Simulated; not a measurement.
# Phonons of PtS2 (P-3m1) against volume, part 2 of 2

Wanted: Grüneisen parameters and pressure coefficients of the modes of PtS2 (P-3m1).

DFT PBEsol+D3(BJ), scalar-relativistic, plane waves, PAW; PAW set soft_1.

So far, highest optical mode at the zone centre (no LO-TO term) (cm⁻¹): step 5 (zone-centre response at rest) 349; step 7 (volume ratio 1.06) 329.

### 8. Relaxation of a member: 0.9 times the volume at rest

The cell is set to 0.9 times the volume at rest, and shape and atoms relax at that volume.

input.yaml reads:

```yaml
crystal:
  lattice:
    - [3.4871687235, 0.0, 0.0]
    - [-1.7435843618, 3.0199767018, 0.0]
    - [0.0, 0.0, 4.1101806312]
  atoms:
    - { symbol: S, position: [0.3333333333, 0.6666666667, 0.2855542827] }
    - { symbol: S, position: [0.6666666667, 0.3333333333, 0.7144457173] }
    - { symbol: Pt, position: [0.0, 0.0, 0.0] }
kpoints:
  mp_grid: { grid: [15, 15, 12] }
hamiltonian:
  xc: pbesol
  dispersion: d3bj
  pseudopotentials: { kind: paw, paw: { folder: soft_1 }, xc_functional: pbe }
scf:
  occupations: { method: methfessel_paxton, width: 0.2 }
output:
  forces: true
  stress: true
  eigenvalues: true
relax:
  adjacent_minimum: "off"
  f_tol: 0.001
  max_steps: 60
  cell: { stress_tol: 0.01, fix: [volume] }
```

On the command line:

```sh
$ dft run input.yaml --threads 4 --pin off --max-ram 10240MiB --backend cpu --events-out ev --progress --plain --runs-dir out
```

Numbers of over 12 decimals in the logs are rounded to 6 here.

What it wrote:

```text
[...]
Crystal: 3 atoms, lattice volume = 43.285 Å³
Basis set: ecut = 420 eV, 811 PW (Γ), exchange–correlation on 48×48×60 points (8 copies of the dense FFT grid, shifted against one another)
Bands: 19, of which v1, the nominal top of the filled ones, is band 15 counted from 1 (14 counted from 0)
Symmetry: 12 space group operations
[...]
k-points: 284 of 2700
[...]
--- Relaxed structure (4 steps of the walk, 4 accepted, 2 SCFs on fresh bases) ---
[...]
cell:  # Å, volume = 43.2850 Å³
    - [3.496906, 2.8948093906464458e-11, -3.593321115833723e-19]
    - [-1.748453, 3.028409, 4.9085679281841e-19]
    - [-4.235298037819778e-19, 4.2352980377499134e-19, 4.087324]
  atoms:
    - { symbol: S, position: [0.333333, 0.666667, 0.288875] }
    - { symbol: S, position: [0.666667, 0.333333, 0.711125] }
    - { symbol: Pt, position: [0, 0, 0] }
[key lines of the parts left out:]
SCF converged after 6 iterations
Free energy (F): -14157.481025 eV
Fermi energy:    15.805712 eV
P = ⅓ Tr σ = 12.6330 GPa (126.330 kbar)
```

Run time: 11 s. Hardware: 4 threads of INTEL XEON PLATINUM 8581C at 2.10GHz (Emerald Rapids), shared host; peak memory 0.57 GiB; 41 s of CPU time.

The steps of the relaxation:

```tsv
step	energy less that of the first step (eV)	largest force component (eV/Å)	pressure (GPa)	volume (Å³)
1	0.0000	0.2726	14.27	43.29
2	-0.0047	0.0103	12.58	43.29
3	-0.0049	0.0008	12.63	43.29
4*	-0.0049	0.0008	12.63	43.29
5	-0.0049	0.0000	12.63	43.29
6*	-0.0049	0.0000	12.63	43.29
```

Relaxation steps marked * repeat the geometry before them on a plane-wave basis chosen anew for their cell, so energy and pressure can jump there.

Forces are held to the 12 operations that the run works with; a distortion that breaks them can't arise in this run.

```tsv
conventional cell, symmetrised	before	after	change
a (Å)	3.487	3.497	+0.3 %
b (Å)	3.487	3.497	+0.3 %
c (Å)	4.110	4.087	-0.6 %
volume (Å³/atom)	14.43	14.43	-0.0 %
```

The atoms that moved most (Å, as changes of fractional coordinates times the final cell):

```tsv
atom	dx	dy	dz	length
S1	0.000	0.000	0.014	0.014
S2	0.000	0.000	-0.014	0.014
```

The relaxed structure:

```cif
data_structure
_symmetry_space_group_name_H-M 'P 1'
_symmetry_Int_Tables_number 1
_cell_length_a 3.4969
_cell_length_b 3.4969
_cell_length_c 4.0873
_cell_angle_alpha 90.000
_cell_angle_beta 90.000
_cell_angle_gamma 120.000
_cell_volume 43.29
loop_
_atom_site_label
_atom_site_type_symbol
_atom_site_fract_x
_atom_site_fract_y
_atom_site_fract_z
_atom_site_occupancy
S1 S 0.33333 0.66667 0.28887 1
S2 S 0.66667 0.33333 0.71113 1
Pt3 Pt 0.00000 0.00000 0.00000 1
```

Numbers from this step:

| Property | Result |
| --- | --- |
| pressure | 12.63 GPa |
| volume per atom | 14.43 Å³ |

The largest force component left is 0.0034 meV/Å, at a pressure of 12.63 GPa.

### 9. Zone-centre modes of the member: 0.9 times the volume at rest

The zone-centre modes follow for 0.9 times the volume at rest.

input.yaml, the sections that differ from step 8:

```yaml
crystal:
  lattice:
    - [3.4969055374, 0.0, 0.0]
    - [-1.7484527687, 3.02840903, 0.0]
    - [0.0, 0.0, 4.0873236525]
  atoms:
    - { symbol: S, position: [0.3333333333, 0.6666666667, 0.2888746202] }
    - { symbol: S, position: [0.6666666667, 0.3333333333, 0.7111253798] }
    - { symbol: Pt, position: [0.0, 0.0, 0.0] }
output:
  eigenvalues: true
phonons:
  method: dfpt
# kpoints, hamiltonian, scf: as in step 8
# relax: removed
```

What it wrote:

```text
[...]
Crystal: 3 atoms, lattice volume = 43.285 Å³
Basis set: ecut = 420 eV, 823 PW (Γ), exchange–correlation on 48×48×60 points (8 copies of the dense FFT grid, shifted against one another)
Bands: 19, of which v1, the nominal top of the filled ones, is band 15 counted from 1 (14 counted from 0)
Symmetry: 12 space group operations
k-points: 728 of 2700 (irreducible under 2 space group operations, time reversal used)
[...]
k-point 2: bands = [... 11 lower, 13.2639, 13.8296, 13.8296, 15.8900, 16.8693, 16.8693, 18.9759, 22.4438]
  k-point 727: bands = [... 11 lower, 12.1046, 12.3870, 12.8522, 14.7068, 17.2730, 17.4213, 20.5610, 22.8498]
[...]
ASR residual: 1.677e-4 → 0.000e0 eV/Å²; symmetrization residual: 3.179e-6 eV/Å²
[...]
ASR residual per site (eV/Å²): 4.11e-5 4.11e-5 1.68e-4
  Γ frequencies (cm⁻¹): 0.00 0.00 0.00 307.31 307.31 344.75 352.28 352.28 394.03
[...]
[key lines of the parts left out:]
SCF converged after 9 iterations
Free energy (F): -14157.481025 eV
Fermi energy:    15.805713 eV
```

The job ended after 35 s (4 threads; peak memory 1.9 GiB; 2.1 min of CPU time).

Numbers from this step:

- sum-rule residual before enforcement: 1.68e-4 eV/Å²
- highest optical mode at the zone centre (no LO-TO term): 394.0 cm⁻¹
- lowest optical zone-centre mode: 307.3 cm⁻¹

Patterns of degenerate modes are one choice out of their space. Modes at Γ, with each element's share of the kinetic energy:

```tsv
mode	frequency (cm⁻¹)	symmetry	S %	Pt %
1	0.0	acoustic	25	75
2	0.0	acoustic	25	75
3	0.0	acoustic	25	75
4	307.3	Eg	100	0
5	307.3	Eg	100	0
6	344.8	A2u	75	25
7	352.3	Eu	75	25
8	352.3	Eu	75	25
9	394.0	A1g	100	0
```

Displacements in mode 5 (307.3 cm⁻¹), the largest set to 1:
```
S1   1.00  0.03  0.00
S2  -1.00 -0.03  0.00
Pt3  0.00  0.00  0.00
```

Displacements in mode 9 (394.0 cm⁻¹), the largest set to 1:
```
S1   0.00  0.00  1.00
S2   0.00  0.00 -1.00
Pt3  0.00  0.00  0.00
```

The lowest optical mode is real, 307 cm⁻¹, and the highest lies at 394.0 cm⁻¹.

Between step 5 and this run (volume ratio 0.9) the value for the highest optical mode at the zone centre (no LO-TO term) moves from 349 cm⁻¹ to 394 cm⁻¹ (+13 %).

### 10. The series together

The members are set side by side, also those not shown above.

Each row is one cell with its response, relaxed at fixed volume as far as symmetry leaves anything free; energies are extrapolated to zero smearing, and E0 is that at rest; shape and atoms are relaxed in each cell where symmetry leaves them free; all runs use 15×15×12 k points and Methfessel-Paxton smearing of 0.2 eV. State of the crystal along the series:

```tsv
volume ratio	V (Å³/atom)	pressure (GPa)	E - E0 (meV/atom)	first cell vector (Å)	third cell vector (Å)
0.9	14.43	12.63	54.37	3.497	4.087
0.92	14.75	9.21	32.57	3.513	4.14
0.94	15.07	6.275	17.13	3.527	4.196
0.96	15.39	3.787	7.104	3.54	4.255
0.98	15.71	1.703	1.649	3.551	4.317
0.99	15.87	0.7986	0.3952	3.555	4.349
1	16.03	6.30e-5	0	3.559	4.383
1.02	16.35	-1.341	1.398	3.566	4.454
1.04	16.67	-2.323	5.103	3.571	4.53
1.06	16.99	-2.993	10.44	3.573	4.611
```

Each mode is tracked from rest by its pattern, and modes that stay within 0.3 cm⁻¹ of each other stand once; shape and atoms are relaxed in each cell where symmetry leaves them free; all runs use 15×15×12 k points and Methfessel-Paxton smearing of 0.2 eV. Optical modes along the series:

```tsv
V (Å³/atom)	mode 4 Eg (cm⁻¹)	mode 6 Eu (cm⁻¹)	mode 8 A2u (cm⁻¹)	mode 9 A1g (cm⁻¹)
14.43	307.3	352.3	344.8	394
14.75	305.1	344.3	339.6	384.4
15.07	302.9	336.8	335.2	374.3
15.39	301.8	330	331.4	365.2
15.71	301.1	323.8	328.2	357.5
15.87	300.4	321	326.9	353.6
16.03	299.6	318.4	325.7	349.3
16.35	297.8	313.6	323.9	341.1
16.67	296.6	309.8	322.7	334.1
16.99	296.3	307.2	322.1	329.1
```

From cubic fits (parabolas where under five rows exist) of ln ω and P against ln V through the rows within about 4 % of rest: γ = −d ln ω / d ln V and dω/dP = γ ω / B. Slopes at rest:

```tsv
mode	fitted frequency at rest (cm⁻¹)	Grüneisen parameter γ	dω/dP (cm⁻¹/GPa)
mode 4 Eg	299.5	0.3	1.19
mode 6 Eu	318.3	0.81	3.38
mode 8 A2u	325.7	0.34	1.45
mode 9 A1g	349.3	1.2	5.54
```

### 11. Outcome

- members: 10
- highest optical mode at the zone centre (no LO-TO term), at rest: 349.3 cm⁻¹
- bulk modulus at rest: 76.0 GPa
- mode 4 Eg, γ: 0.30
- mode 6 Eu, γ: 0.81
- mode 8 A2u, γ: 0.34
- mode 9 A1g, γ: 1.20

The series spans -3.0 to 12.6 GPa, and the slope at rest gives a bulk modulus of 76 GPa. Among the modes in the table of slopes γ runs from 0.30 (mode 4 Eg) to 1.20 (mode 9 A1g). One k mesh and one cutoff serve the ground states and modes of all volumes. These are harmonic frequencies at zero temperature: anharmonic shifts, linewidths and thermal expansion are left out. Spin-orbit coupling is left out, which can matter for the heavy elements here. With no gap, or one that is small against the smearing, the frequencies hang on the k mesh and the smearing, most of all near Kohn anomalies. A semilocal functional can close a gap that the real compound would have, so the metallic treatment may be an artefact of the level. In the phonons the program holds the C6 weights of the dispersion term fixed, leaving out their change with coordination. The PAW files were made for PBE; the program adapts parts of them to the functional of the run, but their partial waves stay those of PBE, an approximation that was not tested in this session. Only the zone centre was solved, so an instability at another wavevector cannot show here.

[Logs are printed without paths, hosts, clocks, repeated set-up lines and the standing remarks that a program may print on its own settings, such as how far it seeks lower states.]

[Hosts, paths, dates, database ids (printed as entryN), source tags and the programs' standing remarks are cut or masked in the printed files.]
